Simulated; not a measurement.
## SrO (Fm-3m): F_O, q = −1

Aim: the structure, spin and electronic states of F_O in SrO (Fm-3m) with charge −1. The model is a cell of 54 host atoms with 1 O taken out and 1 F put in.

Main program and level: unnamed code; plane-wave PAW DFT, r2SCAN; relaxation and single points of a defect supercell at fixed charge in a uniform background.

## (1) The structure

The cell holds 54 atoms: 27 Sr, 26 O and 1 F. Its edges and angles: a = 10.947 Å, b = 10.947 Å, c = 10.947 Å, α = 60.0°, β = 60.0°, γ = 60.0°. It derives from SrO (space group Fm-3m). Nearest the centre at fractional (0.667, 0.667, 0.333): F52 at 0.00 Å, Sr27 at 2.58 Å, Sr33 at 2.58 Å, Sr31 at 2.58 Å, Sr43 at 2.58 Å, Sr45 at 2.58 Å, Sr49 at 2.58 Å, O46 at 3.65 Å. The cell carries charge −1.

The host's dielectric constants go in as inputs: 3.86 for the electrons alone, 21.43 with the ions, computed on the host (DFPT, PBEsol, on the r2SCAN cell), and a cell off the functional's own equilibrium shifts the ionic part.

The cell's shortest repeat is 10.9 Å.

## (2) Relaxing the atoms, r2SCAN

Random displacements of about 0.05 Å break the site symmetry at the start, so that the relaxation can reach a distorted minimum if there is one. Forces are taken at one point at (¼, ¼, ¼). The cell holds 1 electron more than the neutral one, with a uniform background that keeps it neutral on the whole.

The input, qm1.relax/input.yaml:

```yaml
crystal:
  lattice:
    - [0.0, 7.74040792, 7.74040792]
    - [7.74040792, 0.0, 7.74040792]
    - [7.74040792, 7.74040792, 0.0]
  atoms:
    - { symbol: Sr, position: [0.16666667, 0.16666667, 0.16666667] }
    - { symbol: O, position: [0.0, 0.0, 0.0] }
    - { symbol: Sr, position: [0.16666667, 0.16666667, 0.5] }
    - { symbol: O, position: [0.0, 0.0, 0.33333333] }
    - { symbol: Sr, position: [0.16666667, 0.16666667, 0.83333333] }
    - { symbol: O, position: [0.0, 0.0, 0.66666667] }
    - { symbol: Sr, position: [0.16666667, 0.5, 0.16666667] }
    - { symbol: O, position: [0.0, 0.33333333, 0.0] }
    - { symbol: Sr, position: [0.16666667, 0.5, 0.5] }
    - { symbol: O, position: [0.0, 0.33333333, 0.33333333] }
    - { symbol: Sr, position: [0.16666667, 0.5, 0.83333333] }
    - { symbol: O, position: [0.0, 0.33333333, 0.66666667] }
    - { symbol: Sr, position: [0.16666667, 0.83333333, 0.16666667] }
    - { symbol: O, position: [0.0, 0.66666667, 0.0] }
    - { symbol: Sr, position: [0.16666667, 0.83333333, 0.5] }
    - { symbol: O, position: [0.0, 0.66666667, 0.33333333] }
    - { symbol: Sr, position: [0.16666667, 0.83333333, 0.83333333] }
    - { symbol: O, position: [0.0, 0.66666667, 0.66666667] }
    - { symbol: Sr, position: [0.5, 0.16666667, 0.16666667] }
    - { symbol: O, position: [0.33333333, 0.0, 0.0] }
    - { symbol: Sr, position: [0.5, 0.16666667, 0.5] }
    - { symbol: O, position: [0.33333333, 0.0, 0.33333333] }
    - { symbol: Sr, position: [0.5, 0.16666667, 0.83333333] }
    - { symbol: O, position: [0.33333333, 0.0, 0.66666667] }
    - { symbol: Sr, position: [0.5, 0.5, 0.16666667] }
    - { symbol: O, position: [0.33333333, 0.33333333, 0.0] }
    - { symbol: Sr, position: [0.5, 0.5, 0.5] }
    - { symbol: O, position: [0.33333333, 0.33333333, 0.33333333] }
    - { symbol: Sr, position: [0.5, 0.5, 0.83333333] }
    - { symbol: O, position: [0.33333333, 0.33333333, 0.66666667] }
    - { symbol: Sr, position: [0.5, 0.83333333, 0.16666667] }
    - { symbol: O, position: [0.33333333, 0.66666667, 0.0] }
    - { symbol: Sr, position: [0.5, 0.83333333, 0.5] }
    - { symbol: O, position: [0.33333333, 0.66666667, 0.33333333] }
    - { symbol: Sr, position: [0.5, 0.83333333, 0.83333333] }
    - { symbol: O, position: [0.33333333, 0.66666667, 0.66666667] }
    - { symbol: Sr, position: [0.83333333, 0.16666667, 0.16666667] }
    - { symbol: O, position: [0.66666667, 0.0, 0.0] }
    - { symbol: Sr, position: [0.83333333, 0.16666667, 0.5] }
    - { symbol: O, position: [0.66666667, 0.0, 0.33333333] }
    - { symbol: Sr, position: [0.83333333, 0.16666667, 0.83333333] }
    - { symbol: O, position: [0.66666667, 0.0, 0.66666667] }
    - { symbol: Sr, position: [0.83333333, 0.5, 0.16666667] }
    - { symbol: O, position: [0.66666667, 0.33333333, 0.0] }
    - { symbol: Sr, position: [0.83333333, 0.5, 0.5] }
    - { symbol: O, position: [0.66666667, 0.33333333, 0.33333333] }
    - { symbol: Sr, position: [0.83333333, 0.5, 0.83333333] }
    - { symbol: O, position: [0.66666667, 0.33333333, 0.66666667] }
    - { symbol: Sr, position: [0.83333333, 0.83333333, 0.16666667] }
    - { symbol: O, position: [0.66666667, 0.66666667, 0.0] }
    - { symbol: Sr, position: [0.83333333, 0.83333333, 0.5] }
    - { symbol: F, position: [0.66666667, 0.66666667, 0.33333333] }
    - { symbol: Sr, position: [0.83333333, 0.83333333, 0.83333333] }
    - { symbol: O, position: [0.66666667, 0.66666667, 0.66666667] }
  host:
    repeats: [3, 3, 3]
    atoms:
      - { symbol: Sr, position: [0.5, 0.5, 0.5] }
      - { symbol: O, position: [0.0, 0.0, 0.0] }
total_charge: -1
basis:
  ecutwfc: 500
  xc_grid: 2
hamiltonian:
  xc: r2scan
  pseudopotentials: { kind: paw, paw: { folder: soft_1 } }
kpoints:
  mp_grid: { grid: [1, 1, 1], shift: [0.25, 0.25, 0.25] }
scf:
  occupations: { method: fixed }
  max_iter: 60
output:
  forces: true
  charged_corrections:
    epsilon: 3.86
    static_epsilon: 21.43
    defect_position: [0.666667, 0.666667, 0.333333]
relax:
  f_tol: 0.02
  max_steps: 80
  random_displacement: { amplitude: 0.05, seed: 6928 }
checkpoint:
  write: "../qm1.relax.run"
  compress: false
  write_wavefunctions: true
  write_every: 100000
```

Run with:

```console
$ dft run input.yaml --threads 4 --pin off --max-ram 15073MiB --backend cpu --events-out ev --progress --plain --runs-dir out
```

Numbers of over 12 decimals in the logs are rounded to 6 here.

The program printed:

```text
[... repeated set-up lines and file paths are left out, and long positions are rounded to six places ...]
Engine: dft, aarch64-unknown-linux-gnu
Pseudopotentials: kind: paw
Pseudopotential: Sr, paw, valence charge 10, recommended cutoff 500 eV (meta_gga), soft_1/Sr.paw
Pseudopotential: O, paw, valence charge 6, recommended cutoff 500 eV (meta_gga), soft_1/O.paw
Pseudopotential: F, paw, valence charge 7, recommended cutoff 500 eV (meta_gga), soft_1/F.paw
Functional definition: r2SCAN
  parameter k0 = 0.174
  parameter k1 = 0.065
  parameter a1 = 4.9479
  exchange = r2scan_x(k0 = k0, k1 = k1, a1 = a1)
  correlation = r2scan_c
Crystal: 54 atoms, lattice volume = 927.516 Å³
Basis set: ecut = 500 eV, 23505 PW (Γ), exchange–correlation on 160×160×160 points (8 copies of the dense FFT grid, shifted against one another)
Bands: 271, of which v1, the nominal top of the filled ones, is band 217 counted from 1 (216 counted from 0)
Symmetry: 1 space group operations
k-points: 1
Non-local potential: Sr, projectors of the file, l = 0: 3, l = 1: 2, l = 2: 2
Non-local potential: O, projectors of the file, l = 0: 2, l = 1: 2, l = 2: 1
Non-local potential: F, projectors of the file, l = 0: 2, l = 1: 2, l = 2: 1
PAW form: soft (Blöchl's): semilocal exchange-correlation on the pseudo side does not see the compensation charge
PAW frozen core: Sr, regenerated for the run's functional (the file was generated under x = pbe(κ = 0.804, μ = 0.219515), c = pbe(β = 0.066725))
PAW frozen core: O, regenerated for the run's functional (the file was generated under x = pbe(κ = 0.804, μ = 0.219515), c = pbe(β = 0.066725))
PAW frozen core: F, regenerated for the run's functional (the file was generated under x = pbe(κ = 0.804, μ = 0.219515), c = pbe(β = 0.066725))
PAW one-centre angular grid: Sr, 302 points (default); XC on 160 Gauss nodes
PAW one-centre angular grid: O, 302 points (default); XC on 160 Gauss nodes
PAW one-centre angular grid: F, 302 points (default); XC on 160 Gauss nodes
Initial density: superposition of atomic densities (chi_scale 0.1, normalization cell, long waves kept (reshape's long-wave potential 0.22 eV rms))
Initial wavefunctions: pseudopotential atomic-orbital guess
Functional: x = r2scan, c = r2scan; τ floored in thin density (d = 2e-4 eV/Å³)
SCF iter   1: F=—  HF=-111673.558262 eV  |F-HF|=—  |Δ(HF+E_count)|=         —  Δρ=1.29e-1  dr2=1.87e2  dr2_τ=4.95e0  ethr=3.10e-3  ⟨swp⟩=12.0  Hψ=1278  notcnv=0  defer=54
preconditioner: auto → Resta (q_TF=auto, 2.404 Å⁻¹)  ε∞=3.2  [insulator: Δε(μ)=0.037 eV  Ē_g=16.014 eV  n_scr=228 (ndim 8)  ℏωp=23.8 eV  f_vac=0.000  ε∞_Penn≈3.2]
SCF iter   2: F=—  HF=-111665.487946 eV  |F-HF|=—  |Δ(HF+E_count)|=    8.07e0  Δρ=7.49e-2  dr2=3.46e1  dr2_τ=5.19e0  ethr=3.10e-3  ⟨swp⟩=13.0  Hψ=1681  notcnv=0  defer=51
SCF iter   3: F=—  HF=-111658.033230 eV  |F-HF|=—  |Δ(HF+E_count)|=    7.45e0  Δρ=2.93e-2  dr2=6.76e0  dr2_τ=2.66e-1  ethr=3.10e-3  ⟨swp⟩=4.0  Hψ=577  notcnv=0  defer=52
SCF iter   4: F=—  HF=-111658.701567 eV  |F-HF|=—  |Δ(HF+E_count)|=   6.68e-1  Δρ=1.72e-2  dr2=2.33e0  dr2_τ=1.85e-1  ethr=1.56e-3  ⟨swp⟩=4.0  Hψ=576  notcnv=0  defer=52
SCF iter   5: F=—  HF=-111658.367169 eV  |F-HF|=—  |Δ(HF+E_count)|=   3.34e-1  Δρ=6.67e-3  dr2=3.51e-1  dr2_τ=4.31e-2  ethr=5.37e-4  ⟨swp⟩=4.0  Hψ=484  notcnv=0  defer=52
SCF iter   6: F=—  HF=-111658.328018 eV  |F-HF|=—  |Δ(HF+E_count)|=   3.92e-2  Δρ=1.66e-3  dr2=4.42e-2  dr2_τ=1.34e-3  ethr=8.10e-5  ⟨swp⟩=4.0  Hψ=418  notcnv=0  defer=52
SCF iter   7: F=—  HF=-111658.323059 eV  |F-HF|=—  |Δ(HF+E_count)|=   4.96e-3  Δρ=1.79e-3  dr2=5.24e-2  dr2_τ=9.97e-4  ethr=1.02e-5  ⟨swp⟩=7.0  Hψ=586  notcnv=0  defer=52
SCF iter   8: F=—  HF=-111658.320680 eV  |F-HF|=—  |Δ(HF+E_count)|=   2.38e-3  Δρ=1.03e-3  dr2=1.65e-2  dr2_τ=3.65e-4  ethr=1.02e-5  ⟨swp⟩=4.0  Hψ=309  notcnv=0  defer=52
SCF iter   9: F=—  HF=-111658.319274 eV  |F-HF|=—  |Δ(HF+E_count)|=   1.41e-3  Δρ=4.07e-4  dr2=2.73e-3  dr2_τ=5.81e-5  ethr=3.80e-6  ⟨swp⟩=2.0  Hψ=412  notcnv=0  defer=52
SCF iter  10: F=—  HF=-111658.320602 eV  |F-HF|=—  |Δ(HF+E_count)|=   1.33e-3  Δρ=3.11e-4  dr2=1.61e-3  dr2_τ=3.14e-5  ethr=6.29e-7  ⟨swp⟩=5.0  Hψ=547  notcnv=0  defer=52
SCF iter  11: F=—  HF=-111658.320603 eV  |F-HF|=—  |Δ(HF+E_count)|=   7.80e-7  Δρ=3.90e-4  dr2=2.68e-3  dr2_τ=4.14e-5  ethr=3.71e-7  ⟨swp⟩=2.0  Hψ=223  notcnv=0  defer=52
SCF iter  12: F=—  HF=-111658.320563 eV  |F-HF|=—  |Δ(HF+E_count)|=   3.98e-5  Δρ=2.33e-4  dr2=9.37e-4  dr2_τ=5.78e-6  ethr=3.71e-7  ⟨swp⟩=1.0  Hψ=222  notcnv=0  defer=52
SCF iter  13: F=—  HF=-111658.320588 eV  |F-HF|=—  |Δ(HF+E_count)|=   2.47e-5  Δρ=6.98e-5  dr2=8.08e-5  dr2_τ=1.19e-6  ethr=2.16e-7  ⟨swp⟩=2.0  Hψ=223  notcnv=0  defer=52
SCF iter  14: F=—  HF=-111658.320592 eV  |F-HF|=—  |Δ(HF+E_count)|=   4.30e-6  Δρ=6.06e-5  dr2=6.55e-5  dr2_τ=9.06e-7  ethr=1.86e-8  ⟨swp⟩=6.0  Hψ=665  notcnv=0  defer=52
SCF iter  15: F=—  HF=-111658.320590 eV  |F-HF|=—  |Δ(HF+E_count)|=   1.67e-6  Δρ=3.18e-5  dr2=1.67e-5  dr2_τ=3.10e-7  ethr=1.51e-8  ⟨swp⟩=2.0  Hψ=223  notcnv=0  defer=52
SCF iter  16: F=—  HF=-111658.320590 eV  |F-HF|=—  |Δ(HF+E_count)|=   1.75e-7  Δρ=3.09e-5  dr2=1.64e-5  dr2_τ=1.96e-7  ethr=2.30e-9  ⟨swp⟩=11.0  Hψ=889  notcnv=0
SCF iter  17: F=—  HF=-111658.320590 eV  |F-HF|=—  |Δ(HF+E_count)|=   7.98e-8  Δρ=2.76e-5  dr2=1.38e-5  dr2_τ=1.87e-7  ethr=3.77e-9  ⟨swp⟩=2.0  Hψ=223  notcnv=0  defer=52
SCF iter  18: F=-111658.320589 eV  HF=-111658.320590 eV  |F-HF|=8.23e-7  |Δ(HF+E_count)|=   2.67e-7  Δρ=1.22e-5  dr2=2.73e-6  dr2_τ=3.13e-8  ethr=2.30e-9  ⟨swp⟩=7.0  Hψ=719  notcnv=0
SCF 1 converged in 18 iterations: F = -111658.320589 eV  dr2 = 2.73e-6
  greatest PAW one-centre occupation: 0.989 electrons in one spin orbital (limit 2), on the Sr atom at site 14 (counted from 0), in its partial waves of l = 0
relax step   1: F+E_penalty+E_count = -111658.32058894 eV  Δ(F+E_penalty+E_count) = +0.000e0 eV  max|allowed force component| = 1.090e0 eV/Å  Δτ_max = 0.0000 Å  (18 SCF iters, dr2 threshold 1.00e-5 eV, accepted)
[... the SCF cycles and remarks between the steps are left out from here to the last step ...]
relax step   2: F+E_penalty+E_count = -111658.47881177 eV  Δ(F+E_penalty+E_count) = -1.582e-1 eV  max|allowed force component| = 1.085e0 eV/Å  Δτ_max = 0.1949 Å  (7 SCF iters, dr2 threshold 7.43e-5 eV, accepted)
relax step   3: F+E_penalty+E_count = -111658.97130970 eV  Δ(F+E_penalty+E_count) = -4.925e-1 eV  max|allowed force component| = 7.997e-2 eV/Å  Δτ_max = 0.1012 Å  (6 SCF iters, dr2 threshold 7.36e-5 eV, accepted)
relax step   4: F+E_penalty+E_count = -111658.97804715 eV  Δ(F+E_penalty+E_count) = -6.737e-3 eV  max|allowed force component| = 2.128e-2 eV/Å  Δτ_max = 0.0111 Å  (7 SCF iters, accepted)
SCF iter   1: F=—  HF=-111658.976431 eV  |F-HF|=—  |Δ(HF+E_count)|=         —  Δρ=2.32e-4  dr2=5.03e-4  dr2_τ=3.98e-3  ethr=1.23e-6  ⟨swp⟩=5.0  Hψ=586  notcnv=0  defer=52
SCF iter   2: F=—  HF=-111658.976986 eV  |F-HF|=—  |Δ(HF+E_count)|=   5.56e-4  Δρ=1.03e-4  dr2=1.02e-4  dr2_τ=8.07e-6  ethr=1.16e-7  ⟨swp⟩=2.0  Hψ=507  notcnv=0  defer=52
SCF iter   3: F=—  HF=-111658.976989 eV  |F-HF|=—  |Δ(HF+E_count)|=   2.84e-6  Δρ=5.55e-5  dr2=2.49e-5  dr2_τ=3.81e-6  ethr=2.34e-8  ⟨swp⟩=3.0  Hψ=408  notcnv=0  defer=51
SCF iter   4: F=—  HF=-111658.978749 eV  |F-HF|=—  |Δ(HF+E_count)|=   1.76e-3  Δρ=1.39e-5  dr2=1.49e-6  dr2_τ=1.82e-7  ethr=5.73e-9  ⟨swp⟩=2.0  Hψ=394  notcnv=0  defer=45
SCF iter   5: F=—  HF=-111658.978750 eV  |F-HF|=—  |Δ(HF+E_count)|=   7.11e-7  Δρ=3.66e-6  dr2=1.51e-7  dr2_τ=2.32e-8  ethr=3.44e-10  ⟨swp⟩=2.0  Hψ=386  notcnv=0  defer=45
SCF iter   6: F=-111658.978750 eV  HF=-111658.978750 eV  |F-HF|=4.80e-10  |Δ(HF+E_count)|=   3.72e-8  Δρ=1.51e-6  dr2=1.38e-8  dr2_τ=1.40e-9  ethr=2.30e-11  ⟨swp⟩=6.0  Hψ=900  notcnv=0
SCF 5 converged in 6 iterations: F = -111658.978750 eV  dr2 = 1.38e-8
relax step   5: F+E_penalty+E_count = -111658.97875007 eV  Δ(F+E_penalty+E_count) = -7.029e-4 eV  max|allowed force component| = 1.384e-2 eV/Å  Δτ_max = 0.0026 Å  (6 SCF iters, accepted)
NSCF: frozen V_eff on 1 k-points
the band table was solved once a step of the walk had ended and its energy, with any forces and stress, was formed, with the checks that follow a solve (1408 applications of the Hamiltonian). They found nothing against the state; [...]
iter 1 solved again at ethr=3.19e-12 eV; its pass at ethr=3.10e-3 eV (dr2=1.38e-8 eV) is discarded
SCF iter   1: F=—  HF=-111658.978750 eV  |F-HF|=—  |Δ(HF+E_count)|=         —  Δρ=1.51e-6  dr2=1.38e-8  dr2_τ=1.39e-9  ethr=3.19e-12  ⟨swp⟩=2.0  Hψ=854  notcnv=0
SCF iter   2: F=-111658.978750 eV  HF=-111658.978750 eV  |F-HF|=1.34e-9  |Δ(HF+E_count)|=   1.86e-9  Δρ=7.50e-7  dr2=3.61e-9  dr2_τ=3.66e-10  ethr=3.17e-12  ⟨swp⟩=4.0  Hψ=685  notcnv=0
SCF 6 converged in 2 iterations: F = -111658.978750 eV  dr2 = 3.61e-9
NSCF: frozen V_eff on 1 k-points
the band table was solved once a step of the walk had ended and its energy, with any forces and stress, was formed, with the checks that follow a solve (963 applications of the Hamiltonian). They found nothing against the state; [...]
SCF converged after 2 iterations
Free energy (F): -111658.978750 eV
Harris-Foulkes:  -111658.978750 eV  (|F-HF|=1.34e-9)
Internal energy: -111658.978750 eV  (E = F + TS)
E sigma→0 (E₀):  -111658.978750 eV
Fermi energy:    11.736357 eV
--- Per-component energies (eV) ---
  E_band       = -1936.852080
  E_kinetic    = 11001.856263
  E_local      = -24188.489952  (includes V_loc(G=0)·N_el)
  E_nonlocal   = 7705.629356
  E_hartree    = 6496.570736
  E_xc         = -6442.552353
  E_vxc        = -7468.998411  (∫ρ·V_xc dr)
  E_paw        = -77703.050494  (= ΣΔE_a)
  E_vpaw       = -2408.691013  (= ΣTr[D̂ρ^β])
  E_aug_tail   = 0.007580  (compensation charges beyond the density's cutoff)
  E_vtau       = 428.692262  (kinetic-family band-sum trace: ∫τ·v_τ [+ j·A + Jᵃ·Aᵃ] dr)
  E_ewald      = -28524.145046
  E_core_change = -4.804838  (= ΣΔE_core)
  E_smearing   = -0.000000  (= −TS)
  E_closure    = 0.000000  (closes the sum)
  E_deformation_potential = -18.572347  (in the stress; not in F)
  Σ components = -111658.978750   (vs F -111658.978750, Δ=0.00e0)
--- Forces (eV/Å), atoms counted from 1 ---
  atom   1  Sr     0.00064877    -0.00308572     0.00009674
  atom   2  O     -0.00995438    -0.00098002    -0.00109941
  [... 24 atoms left out ...]
  atom  27  Sr    -0.00184920    -0.00117642     0.00382373
  [... 3 atoms left out ...]
  atom  31  Sr     0.00475782     0.00536048     0.00441329
  [... 1 atom left out ...]
  atom  33  Sr    -0.00280708    -0.00551297    -0.00039280
  [... 2 atoms left out ...]
  atom  36  O     -0.00204659     0.00944426    -0.00467200
  [... 6 atoms left out ...]
  atom  43  Sr     0.01182087     0.00429023    -0.00673138
  [... 1 atom left out ...]
  atom  45  Sr    -0.00677575    -0.00201859     0.00330010
  [... 2 atoms left out ...]
  atom  48  O     -0.00131598     0.00003612    -0.00147653
  atom  49  Sr    -0.00060254     0.00151295     0.00071513
  [... 2 atoms left out ...]
  atom  52  F     -0.00279212    -0.00115954    -0.00219146
  [... 1 atom left out ...]
  atom  54  O      0.00697213    -0.00005426     0.00401191
  max |Σ_I F_I| component: 6.89e-3 eV/Å
--- Charged-cell corrections in eV (Makov–Payne, q = -1.000 e, ε = 21.430) ---
  F (periodic)     = -111658.978750  (uncorrected; the corrections below are reported, never added to it)
  E_corr1          = +0.099502  (monopole, q²α_M/2εL)
  F Makov-Payne    = -111658.879248  (F + E_corr1; no measured alignment; for a localised charge, not one spread in a band: unchecked)
  no potential alignment in this run, which stands beside a crystal: run the host's input off dft write-host-input, and read the two finished runs by dft place-levels (neither reads a slab, a wire or a sheet, whose cell leaves a vacuum)
--- Band table (eV) ---
  k-point 0: bands = ["-25.9434", "-25.9129", "-25.8980", "-25.8952", [... 263 left out ...] "15.5029", "15.5165", "15.5172", "15.8371"]
--- Relaxed structure (5 steps of the walk, 5 accepted, 0 SCFs on fresh bases) ---
  F+E_penalty+E_count = -111658.97875007 eV   max|allowed force component| = 1.384e-2 eV/Å
  atoms:
    - { symbol: Sr, position: [0.164647, 0.167094, 0.168505] }
    - { symbol: O, position: [0.000451, -0.001019, 0.000145] }
    [... 24 atoms left out ...]
    - { symbol: Sr, position: [0.492225, 0.494501, 0.507348] }
    [... 3 atoms left out ...]
    - { symbol: Sr, position: [0.494618, 0.839510, 0.159911] }
    [... 1 atom left out ...]
    - { symbol: Sr, position: [0.493142, 0.838078, 0.507611] }
    [... 2 atoms left out ...]
    - { symbol: O, position: [0.334908, 0.667161, 0.664302] }
    [... 6 atoms left out ...]
    - { symbol: Sr, position: [0.839293, 0.493218, 0.161506] }
    [... 1 atom left out ...]
    - { symbol: Sr, position: [0.839435, 0.493517, 0.505814] }
    [... 2 atoms left out ...]
    - { symbol: O, position: [0.666479, 0.335685, 0.664310] }
    - { symbol: Sr, position: [0.838186, 0.840400, 0.160163] }
    [... 2 atoms left out ...]
    - { symbol: F, position: [0.666287, 0.666437, 0.333809] }
    [... 1 atom left out ...]
    - { symbol: O, position: [0.667714, 0.665894, 0.663396] }
```

Run time: 2.1 min. Hardware: 4 threads of Arm Neoverse V2, shared host; peak memory 2.2 GiB.

Step by step:

```csv
step,energy less that of the first step (eV),largest force component (eV/Å)
1,0.0000,1.0904
2,-0.1582,1.0848
3,-0.6507,0.0800
4,-0.6575,0.0213
5,-0.6582,0.0138
```

The atoms that moved most (Å, from the sites as typed, ahead of the random displacement, the mean shift of all atoms taken out):

```csv
atom,dx,dy,dz,length
Sr27,0.012,-0.002,-0.098,0.099
Sr49,0.002,-0.012,0.097,0.098
Sr43,-0.095,0.007,-0.002,0.095
Sr33,0.093,0.007,-0.012,0.094
Sr31,-0.007,-0.093,0.011,0.094
Sr45,-0.007,0.093,0.002,0.094
O40,-0.015,0.005,-0.035,0.039
O54,-0.033,-0.016,0.007,0.038
```

The largest force component ends at 0.0138 eV/Å, within the tolerance of 0.02 eV/Å. The energy fell by 0.66 eV, counted from the randomly displaced start.

Neighbours of F52 at the end:

```csv
atom,distance (Å)
Sr45,2.672
Sr33,2.674
Sr43,2.674
Sr31,2.675
Sr49,2.677
Sr27,2.678
O54,3.613
O40,3.613
O46,3.613
O16,3.614
O10,3.614
O34,3.615
O50,3.617
O22,3.618
O48,3.619
O14,3.621
```

[end of part 1 of 2]

[Logs are printed without paths, hosts, clocks, repeated set-up lines and the standing remarks that a program may print on its own settings, such as how far it seeks lower states.]

[Hosts, paths, dates, database ids (printed as entryN), source tags and the programs' standing remarks are cut or masked in the printed files.]

[A defect's name tells the site on which it was built; relaxed atoms can leave that site.]

[For some hosts the program warned that the k-mesh of the response run may be too coarse for force constants and the static dielectric constant; such warnings are not shown here.]
